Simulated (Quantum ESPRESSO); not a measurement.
# Collinear magnetic orders of CeN with Quantum ESPRESSO, part 2 of 2

Wanted: the moments of CeN and the energy of each order that was tried.

Quantum ESPRESSO 7.5; PBE with U = 6 eV on Ce f (atomic projectors); plane waves with SSSP 1.3 efficiency PBE potentials, no spin-orbit coupling.

So far, absolute magnetization (μB): step 2 (run 1 (ferro +)) 0.716.

The database entry behind the starting cell differs from later determinations by our own check (0.1 to 0.3 % short, probably kX units), so it need not match the best structure at ambient conditions.

## Step 3: Run 2 (antiferro q=(0,0,1/2) +−)

This order needs a doubled cell of 4 atoms. The wavevector q is in fractions of the reciprocal vectors of the crystal's primitive cell, as the cells of these inputs are built from it; moments change sign between cells as cos(2π q·R).

File pw.in:

```
&CONTROL
  calculation = 'scf'
  prefix = 'pwscf'
  outdir = './tmp'
  pseudo_dir = './pseudo'
  disk_io = 'nowf'
/
&SYSTEM
  ibrav = 0
  celldm(1) = 8
  nat = 4
  ntyp = 3
  ecutwfc = 60
  ecutrho = 480
  nbnd = 25
  occupations = 'smearing'
  smearing = 'fd'
  degauss = 0.00367493
  nspin = 2
  starting_magnetization(1) = 0.0833
  starting_magnetization(2) = -0.0833
  starting_magnetization(3) = 0
/
&ELECTRONS
  conv_thr = 8d-09
  electron_maxstep = 150
  mixing_beta = 0.3
/
ATOMIC_SPECIES
Ce1   140.1160 Ce.paw.z_12.atompaw.wentzcovitch.v1.2.upf
Ce2   140.1160 Ce.paw.z_12.atompaw.wentzcovitch.v1.2.upf
N      14.0070 N.pbe-n-radius_5.UPF
CELL_PARAMETERS alat
   0.0000000000000    0.5918386006562    0.5918386006562
   0.5918386006562    0.0000000000000    0.5918386006562
   1.1836772013125    1.1836772013125    0.0000000000000
ATOMIC_POSITIONS crystal
Ce1     0.0000000000    0.0000000000    0.0000000000
Ce2     0.0000000000    0.0000000000    0.5000000000
N       0.5000000000    0.5000000000    0.2500000000
N       0.5000000000    0.5000000000    0.7500000000
K_POINTS automatic
8 8 4 0 0 0
HUBBARD {atomic}
U Ce1-4f 6.0000
U Ce2-4f 6.0000
```

On the command line:

```
$ OMP_NUM_THREADS=1 mpirun -n 2 pw.x -nk 2 -in pw.in > pw.out
```

Log:

```text
[banner, memory and clock lines left out]
Program PWSCF v.7.5 starts

     file Ce.paw.z_12.atompaw.wentzcovitch.v1.2.upf: wavefunction(s)  6S 0P 5D 0D 4F 0F renormalized
     file Ce.paw.z_12.atompaw.wentzcovitch.v1.2.upf: wavefunction(s)  6S 0P 5D 0D 4F 0F renormalized
     Message from routine setup:
     using ibrav=0 with symmetry is DISCOURAGED, use correct ibrav instead

     bravais-lattice index     =            0
     lattice parameter (alat)  =       8.0000  a.u.
     unit-cell volume          =     424.5607 (a.u.)^3
     number of atoms/cell      =            4
     number of atomic types    =            3
     number of electrons       =        34.00
     number of Kohn-Sham states=           25
     kinetic-energy cutoff     =      60.0000  Ry
     charge density cutoff     =     480.0000  Ry
     scf convergence threshold =      8.0E-09
     mixing beta               =       0.3000
     number of iterations used =            8  plain     mixing
     Exchange-correlation= PBE
                           (   1   4   3   4   0   0   0)
     Hubbard projectors: atomic
     Hubbard parameters of DFT+U (Dudarev formulation) in eV:
     U(Ce1-4f) =  6.0000
     U(Ce2-4f) =  6.0000

     Internal variables: lda_plus_u =T, lda_plus_u_kind = 0

     Internal variables: orbital_resolved =F, hub_pot_fix =F, apply_U = F

     celldm(1)=   8.000000  celldm(2)=   0.000000  celldm(3)=   0.000000
     celldm(4)=   0.000000  celldm(5)=   0.000000  celldm(6)=   0.000000

     crystal axes: (cart. coord. in units of alat)
               a(1) = (   0.000000   0.591839   0.591839 )
               a(2) = (   0.591839   0.000000   0.591839 )
               a(3) = (   1.183677   1.183677   0.000000 )

     reciprocal axes: (cart. coord. in units 2 pi/alat)
               b(1) = ( -0.844825  0.844825  0.844825 )
               b(2) = (  0.844825 -0.844825  0.844825 )
               b(3) = (  0.422412  0.422412 -0.422412 )

     PseudoPot. # 1 for Ce read from file:
     Ce.paw.z_12.atompaw.wentzcovitch.v1.2.upf
     Pseudo is Projector augmented-wave + core cor, Zval = 12.0

     PseudoPot. # 2 for Ce read from file:
     Ce.paw.z_12.atompaw.wentzcovitch.v1.2.upf
     Pseudo is Projector augmented-wave + core cor, Zval = 12.0

     PseudoPot. # 3 for N  read from file:
     N.pbe-n-radius_5.UPF
     Pseudo is Ultrasoft + core correction, Zval =  5.0

     atomic species   valence    mass     pseudopotential
     Ce1              12.00   140.11600     Ce( 1.00)
     Ce2              12.00   140.11600     Ce( 1.00)
     N                 5.00    14.00700     N ( 1.00)

     Starting magnetic structure
     atomic species   magnetization
     Ce1             0.083
     Ce2            -0.083
     N               0.000

     12 Sym. Ops., with inversion, found

   Cartesian axes

     site n.     atom                  positions (alat units)
         1        Ce1    tau(   1) = (   0.0000000   0.0000000   0.0000000  )
         2        Ce2    tau(   2) = (   0.5918386   0.5918386   0.0000000  )
         3        N      tau(   3) = (   0.5918386   0.5918386   0.5918386  )
         4        N      tau(   4) = (   1.1836772   1.1836772   0.5918386  )

     number of k points=    35  Fermi-Dirac smearing, width (Ry)=  0.0037
                       cart. coord. in units 2pi/alat
        k(    1) = (   0.0000000   0.0000000   0.0000000), wk =   0.0039062
        k(    2) = (   0.1056031   0.1056031  -0.1056031), wk =   0.0078125
        k(    3) = (  -0.2112062  -0.2112062   0.2112062), wk =   0.0039062
        k(    4) = (   0.1056031  -0.1056031   0.1056031), wk =   0.0234375
        k(    5) = (   0.2112062  -0.0000000   0.0000000), wk =   0.0234375
        [... 30 further k-points ...]

     Dense  grid:    75239 G-vectors     FFT dimensions: (  48,  48,  96)

     Smooth grid:    26687 G-vectors     FFT dimensions: (  36,  36,  72)

     Generating pointlists ...
     new r_m :   0.2441 (alat units)  1.9531 (a.u.) for type    1
     new r_m :   0.2441 (alat units)  1.9531 (a.u.) for type    2
     new r_m :   0.2441 (alat units)  1.9531 (a.u.) for type    3

     Initial potential from superposition of free atoms

     starting charge      33.9860, renormalised to      34.0000

     STARTING HUBBARD OCCUPATIONS:

     =================== HUBBARD OCCUPATIONS ===================
     ------------------------ ATOM    1 ------------------------
     Tr[ns(  1)] (up, down, total) =   1.00000  0.00000  1.00000
     Atomic magnetic moment for atom   1 =   1.00000
     [... lines left out ...]
     ------------------------ ATOM    2 ------------------------
     Tr[ns(  2)] (up, down, total) =   0.00000  1.00000  1.00000
     Atomic magnetic moment for atom   2 =  -1.00000
     [... lines left out ...]
     Number of occupied Hubbard levels =    2.0000

     Atomic wfc used for Hubbard projectors are NOT orthogonalized

     Starting wfcs are   72 randomized atomic wfcs
     Checking if some PAW data can be deallocated...

     Self-consistent Calculation

     iteration #  1     ecut=    60.00 Ry     beta= 0.30
     Davidson diagonalization with overlap
     ethr =  1.00E-02,  avg # of iterations =  2.0

     =================== HUBBARD OCCUPATIONS ===================
     ------------------------ ATOM    1 ------------------------
     Tr[ns(  1)] (up, down, total) =   0.44721  0.10334  0.55055
     Atomic magnetic moment for atom   1 =   0.34387
     [... lines left out ...]
     ------------------------ ATOM    2 ------------------------
     Tr[ns(  2)] (up, down, total) =   0.10567  0.17375  0.27942
     Atomic magnetic moment for atom   2 =  -0.06808
     [... lines left out ...]
     Number of occupied Hubbard levels =    0.8300

     total energy              =    -996.37808526 Ry
     estimated scf accuracy    <       2.65866876 Ry

     total magnetization       =     0.15 Bohr mag/cell
     absolute magnetization    =     0.86 Bohr mag/cell

     iteration #  2     ecut=    60.00 Ry     beta= 0.30
     Davidson diagonalization with overlap
     ethr =  7.82E-03,  avg # of iterations =  2.0

     total energy              =    -999.49073998 Ry
     estimated scf accuracy    <       0.82607500 Ry

     total magnetization       =     1.34 Bohr mag/cell
     absolute magnetization    =     2.01 Bohr mag/cell

     [... further iterations left out ...]

     iteration # 64     ecut=    60.00 Ry     beta= 0.30
     Davidson diagonalization with overlap
     ethr =  3.18E-11,  avg # of iterations =  3.9

     negative rho (up, down):  3.949E-03 1.749E-03

     total energy              =   -1004.55462549 Ry
     estimated scf accuracy    <          8.5E-09 Ry

     total magnetization       =    -0.41 Bohr mag/cell
     absolute magnetization    =     1.63 Bohr mag/cell

     iteration # 65     ecut=    60.00 Ry     beta= 0.30
     Davidson diagonalization with overlap
     ethr =  2.50E-11,  avg # of iterations =  2.8

     negative rho (up, down):  3.949E-03 1.748E-03

     Magnetic moment per site  (integrated on atomic sphere of radius R)
     atom   1 (R=0.244)  charge=  7.7404  magn=  0.5352
     atom   2 (R=0.244)  charge=  7.8649  magn= -0.8880
     atom   3 (R=0.244)  charge=  5.4170  magn= -0.0266
     atom   4 (R=0.244)  charge=  5.4170  magn= -0.0266

     End of self-consistent calculation

     =================== HUBBARD OCCUPATIONS ===================
     ------------------------ ATOM    1 ------------------------
     Tr[ns(  1)] (up, down, total) =   0.74825  0.16036  0.90861
     Atomic magnetic moment for atom   1 =   0.58788
     [... lines left out ...]
     ------------------------ ATOM    2 ------------------------
     Tr[ns(  2)] (up, down, total) =   0.10688  1.05845  1.16533
     Atomic magnetic moment for atom   2 =  -0.95157
     [... lines left out ...]
     Number of occupied Hubbard levels =    2.0739

     [... lines left out ...]
     the Fermi energy is    15.4036 ev

!    total energy              =   -1004.55462550 Ry
     estimated scf accuracy    <          5.4E-09 Ry
     smearing contrib. (-TS)   =      -0.00249866 Ry
     internal energy E=F+TS    =   -1004.55212685 Ry

     The total energy is F=E-TS. E is the sum of the following terms:
     one-electron contribution =      14.07875335 Ry
     hartree contribution      =      20.70694721 Ry
     xc contribution           =     -38.67917507 Ry
     ewald contribution        =    -191.27039781 Ry
     Hubbard energy            =       0.20494557 Ry
     one-center paw contrib.   =    -809.59320009 Ry

     total magnetization       =    -0.41 Bohr mag/cell
     absolute magnetization    =     1.63 Bohr mag/cell

     convergence has been achieved in  65 iterations
```

The job ended after 11 min (2 MPI ranks of Arm Neoverse V2, shared host; peak memory 1.1 GiB).

Spin moment in the atom's sphere by atom:

| atom | spin moment in the atom's sphere (μB) |
| --- | --- |
| Ce1 | 0.535 |
| Ce2 | -0.888 |
| N3 | -0.027 |
| N4 | -0.027 |

Read from the output:

```
smearing term TS       : 0.03400 eV
magnetization          : -0.414 μB
absolute magnetization : 1.633 μB
final state            : ferrimagnetic
```

Spin density in the ac plane at fractional y = 0.000, with atoms of Ce within 0.2 Å of it.

Ten even steps from '0' (-1.3 e/Å³) to '9' (0.8 e/Å³), each cell a mean:
```
99766666666678
77766666666666
66666666666666
66666666666666
66666666666666
66666666666666
66666666666666
66666666666556
66666666666555
56666666666533
24566666665520
02566666666530
01456666666652
21455666666655
54466666666666
65556666666666
66666666666666
66666666666666
66666666666666
66666666666666
66666666666666
66666666666667
87666666666788
98666666666679
```
Columns run along a (3.5 Å), rows up along c (7.1 Å). Atoms in or near the plane, at fractional coordinates: Ce at (0.00, 0.00), Ce at (0.00, 0.50).

Valence density in the ac plane at fractional y = 0.000, with atoms of Ce within 0.2 Å of it. It is the smooth field of the valence electrons, not physical close to the nuclei.

Ten even steps from '0' (0.1 e/Å³) to '9' (2.5 e/Å³), each cell a mean:
```
35873100002586
88874100000258
67753100000014
23331000000000
00000000000000
00000000000000
00000000000000
00000000001211
31000000013565
75200000025799
88620000025888
46751000014774
56873100002587
99874100000257
68853100000013
23331000000000
00110000000000
00000000000000
00000000000000
00000000001111
31000000013554
75200000025788
78620000025876
26851000014773
```
Columns run along a (3.5 Å), rows up along c (7.1 Å). Atoms in or near the plane, at fractional coordinates: Ce at (0.00, 0.00), Ce at (0.00, 0.50).

## Step 4: Run 3 (antiferro q=(0,1/2,1/2) +−)

The cell is doubled to 4 atoms to hold this order.

pw.in, as its differences from that of step 3:

```diff
@@ -34,11 +34,11 @@
    0.0000000000000    0.5918386006562    0.5918386006562
-   0.5918386006562    0.0000000000000    0.5918386006562
-   1.1836772013125    1.1836772013125    0.0000000000000
+   1.1836772013125    0.0000000000000    1.1836772013125
+   1.1836772013125    0.5918386006562    0.5918386006562
 ATOMIC_POSITIONS crystal
 Ce1     0.0000000000    0.0000000000    0.0000000000
-Ce2     0.0000000000    0.0000000000    0.5000000000
-N       0.5000000000    0.5000000000    0.2500000000
-N       0.5000000000    0.5000000000    0.7500000000
+Ce2     0.0000000000    0.5000000000    0.0000000000
+N       0.5000000000    0.0000000000    0.5000000000
+N       0.5000000000    0.5000000000    0.5000000000
 K_POINTS automatic
-8 8 4 0 0 0
+8 4 8 0 0 0
 HUBBARD {atomic}
```

Log:

```text
     [... lines left out ...]
Program PWSCF v.7.5 starts
     [... lines left out ...]
     number of atoms/cell      =            4
     [... lines left out ...]
     number of electrons       =        34.00
     number of Kohn-Sham states=           25
     kinetic-energy cutoff     =      60.0000  Ry
     charge density cutoff     =     480.0000  Ry
     scf convergence threshold =      8.0E-09
     [... lines left out ...]
     16 Sym. Ops., with inversion, found
     [... lines left out ...]
     number of k points=    39  Fermi-Dirac smearing, width (Ry)=  0.0037
     [... lines left out ...]
     iteration # 43     ecut=    60.00 Ry     beta= 0.30
     [... lines left out ...]
     Magnetic moment per site  (integrated on atomic sphere of radius R)
     atom   1 (R=0.244)  charge=  7.8528  magn= -0.8464
     atom   2 (R=0.244)  charge=  7.8528  magn=  0.8464
     atom   3 (R=0.244)  charge=  5.4175  magn=  0.0333
     atom   4 (R=0.244)  charge=  5.4175  magn= -0.0331
     [... lines left out ...]
     Tr[ns(  1)] (up, down, total) =   0.10802  1.01478  1.12281
     [... lines left out ...]
     Tr[ns(  2)] (up, down, total) =   1.01479  0.10803  1.12282
     [... lines left out ...]
     the Fermi energy is    14.9822 ev
!    total energy              =   -1004.59647101 Ry
     estimated scf accuracy    <          2.4E-09 Ry
     smearing contrib. (-TS)   =      -0.00057861 Ry
     [... lines left out ...]
     total magnetization       =    -0.00 Bohr mag/cell
     absolute magnetization    =     1.92 Bohr mag/cell
     convergence has been achieved in  43 iterations
```

It took 10 min on 2 MPI ranks; peak memory 1.1 GiB.

Spin moment in the atom's sphere by atom:

| atom | spin moment in the atom's sphere (μB) |
| --- | --- |
| Ce1 | -0.846 |
| Ce2 | 0.846 |
| N3 | 0.033 |
| N4 | -0.033 |

Read from the output:

```yaml
smearing_term_ts: 0.007872 eV
magnetization: 0 μB
absolute_magnetization: 1.917 μB
final_state: antiferromagnetic
```

## Step 5: Start 4: no spin polarisation

File pw.in:

```
&CONTROL
  calculation = 'scf'
  prefix = 'pwscf'
  outdir = './tmp'
  pseudo_dir = './pseudo'
  disk_io = 'nowf'
/
&SYSTEM
  ibrav = 0
  celldm(1) = 8
  nat = 2
  ntyp = 2
  ecutwfc = 60
  ecutrho = 480
  nbnd = 15
  occupations = 'smearing'
  smearing = 'fd'
  degauss = 0.00367493
/
&ELECTRONS
  conv_thr = 4d-09
  electron_maxstep = 150
  mixing_beta = 0.3
/
ATOMIC_SPECIES
Ce    140.1160 Ce.paw.z_12.atompaw.wentzcovitch.v1.2.upf
N      14.0070 N.pbe-n-radius_5.UPF
CELL_PARAMETERS alat
   0.0000000000000    0.5918386006562    0.5918386006562
   0.5918386006562    0.0000000000000    0.5918386006562
   0.5918386006562    0.5918386006562    0.0000000000000
ATOMIC_POSITIONS crystal
Ce      0.0000000000    0.0000000000    0.0000000000
N       0.5000000000    0.5000000000    0.5000000000
K_POINTS automatic
8 8 8 0 0 0
HUBBARD {atomic}
U Ce-4f 6.0000
```

Log:

```text
     [... lines left out ...]
Program PWSCF v.7.5 starts
     [... lines left out ...]
     number of atoms/cell      =            2
     [... lines left out ...]
     number of electrons       =        17.00
     number of Kohn-Sham states=           15
     kinetic-energy cutoff     =      60.0000  Ry
     charge density cutoff     =     480.0000  Ry
     scf convergence threshold =      4.0E-09
     [... lines left out ...]
     48 Sym. Ops., with inversion, found
     [... lines left out ...]
     number of k points=    29  Fermi-Dirac smearing, width (Ry)=  0.0037
     [... lines left out ...]
     iteration # 44     ecut=    60.00 Ry     beta= 0.30
     [... lines left out ...]
     Tr[ns(  1)] =   0.83439
     [... lines left out ...]
     the Fermi energy is    15.8968 ev
!    total energy              =    -502.23721694 Ry
     estimated scf accuracy    <          1.6E-09 Ry
     smearing contrib. (-TS)   =      -0.00146292 Ry
     [... lines left out ...]
     convergence has been achieved in  44 iterations
```

Elapsed: 72 s, on 2 MPI ranks; peak memory 0.5 GiB.

Numbers from this step:

| Item | Value |
| --- | --- |
| smearing term TS | 0.01990 eV |
| final state | non-magnetic (no spin polarisation) |

## Step 6: Ranking

An order is kept where moments of 0.15 μB or more survive with the typed signs; meshes match where a doubled cell samples the same k points as the first cell.

Ferrimagnetic means that a moment over 0.15 μB on a transition or rare-earth metal, induced ones included, opposes the net moment. Orders:

| start | final state | typed order kept | energy over the lowest (meV a seeded atom) | largest site moment (μB) | net moment (μB a cell of the first run) | mesh matched | CPU time (s) |
| --- | --- | --- | --- | --- | --- | --- | --- |
| ferro + | ferromagnetic | yes | 793.3 | 0.4723 | 0.5943 | yes | 314.9 |
| antiferro q=(0,0,1/2) +- | ferrimagnetic | yes | 284.7 | 0.888 | 0.2069 | yes | 1362 |
| antiferro q=(0,1/2,1/2) +- | antiferromagnetic | yes | 0 | 0.8464 | 0 | yes | 1253 |
| no spin polarisation | non-magnetic | - | 830.2 | 0 | 0 | yes | 143.8 |

## Step 7: Fillings of the first corrected shells

| start | type | spin | occupation numbers |
| --- | --- | --- | --- |
| ferro + | Ce | up | 0.020 0.020 0.020 0.120 0.174 0.174 0.174 |
| ferro + | Ce | down | 0.007 0.016 0.016 0.016 0.042 0.042 0.042 |
| antiferro q=(0,0,1/2) +- | Ce1 | up | 0.007 0.014 0.015 0.015 0.041 0.328 0.328 |
| antiferro q=(0,0,1/2) +- | Ce1 | down | 0.007 0.014 0.014 0.014 0.036 0.036 0.039 |
| antiferro q=(0,0,1/2) +- | Ce2 | up | 0.004 0.010 0.010 0.010 0.024 0.024 0.024 |
| antiferro q=(0,0,1/2) +- | Ce2 | down | 0.010 0.010 0.011 0.016 0.026 0.026 0.958 |
| antiferro q=(0,1/2,1/2) +- | Ce1 | up | 0.003 0.009 0.010 0.010 0.023 0.026 0.026 |
| antiferro q=(0,1/2,1/2) +- | Ce1 | down | 0.004 0.011 0.011 0.011 0.027 0.027 0.924 |
| antiferro q=(0,1/2,1/2) +- | Ce2 | up | 0.004 0.011 0.011 0.011 0.027 0.027 0.924 |
| antiferro q=(0,1/2,1/2) +- | Ce2 | down | 0.003 0.009 0.010 0.010 0.023 0.026 0.026 |

## Step 8: What came out

- moments, largest by run: 0.472, 0.888, 0.846, 0 μB
- spread of the energies of the runs with moments: 793 meV a seeded atom

What this shows: Under a U these runs seem to end in unlike orbital states: the fillings of their corrected shells differ, or their energies lie too far apart for exchange alone. The differences are then no exchange energies, and the ranking says little of the magnetic order. Seeding all runs from one set of occupation matrices is the usual remedy. Open 4f shells have many stationary orbital fillings, so the state need not be the lowest, and spin-only moments miss the orbital part.

[Logs and program files are shortened in this print: banners, set-up blocks, solver, clock and traceback lines can be left out without a mark of their own.]

[Logs are printed without paths, hosts, clocks, repeated set-up lines and the standing remarks that a program may print on its own settings, such as how far it seeks lower states.]

[Hosts, paths, dates, database ids (printed as entryN), source tags and the programs' standing remarks are cut or masked in the printed files.]

[Where a cell is said to come from a database of computed structures, the database is the Materials Project.]
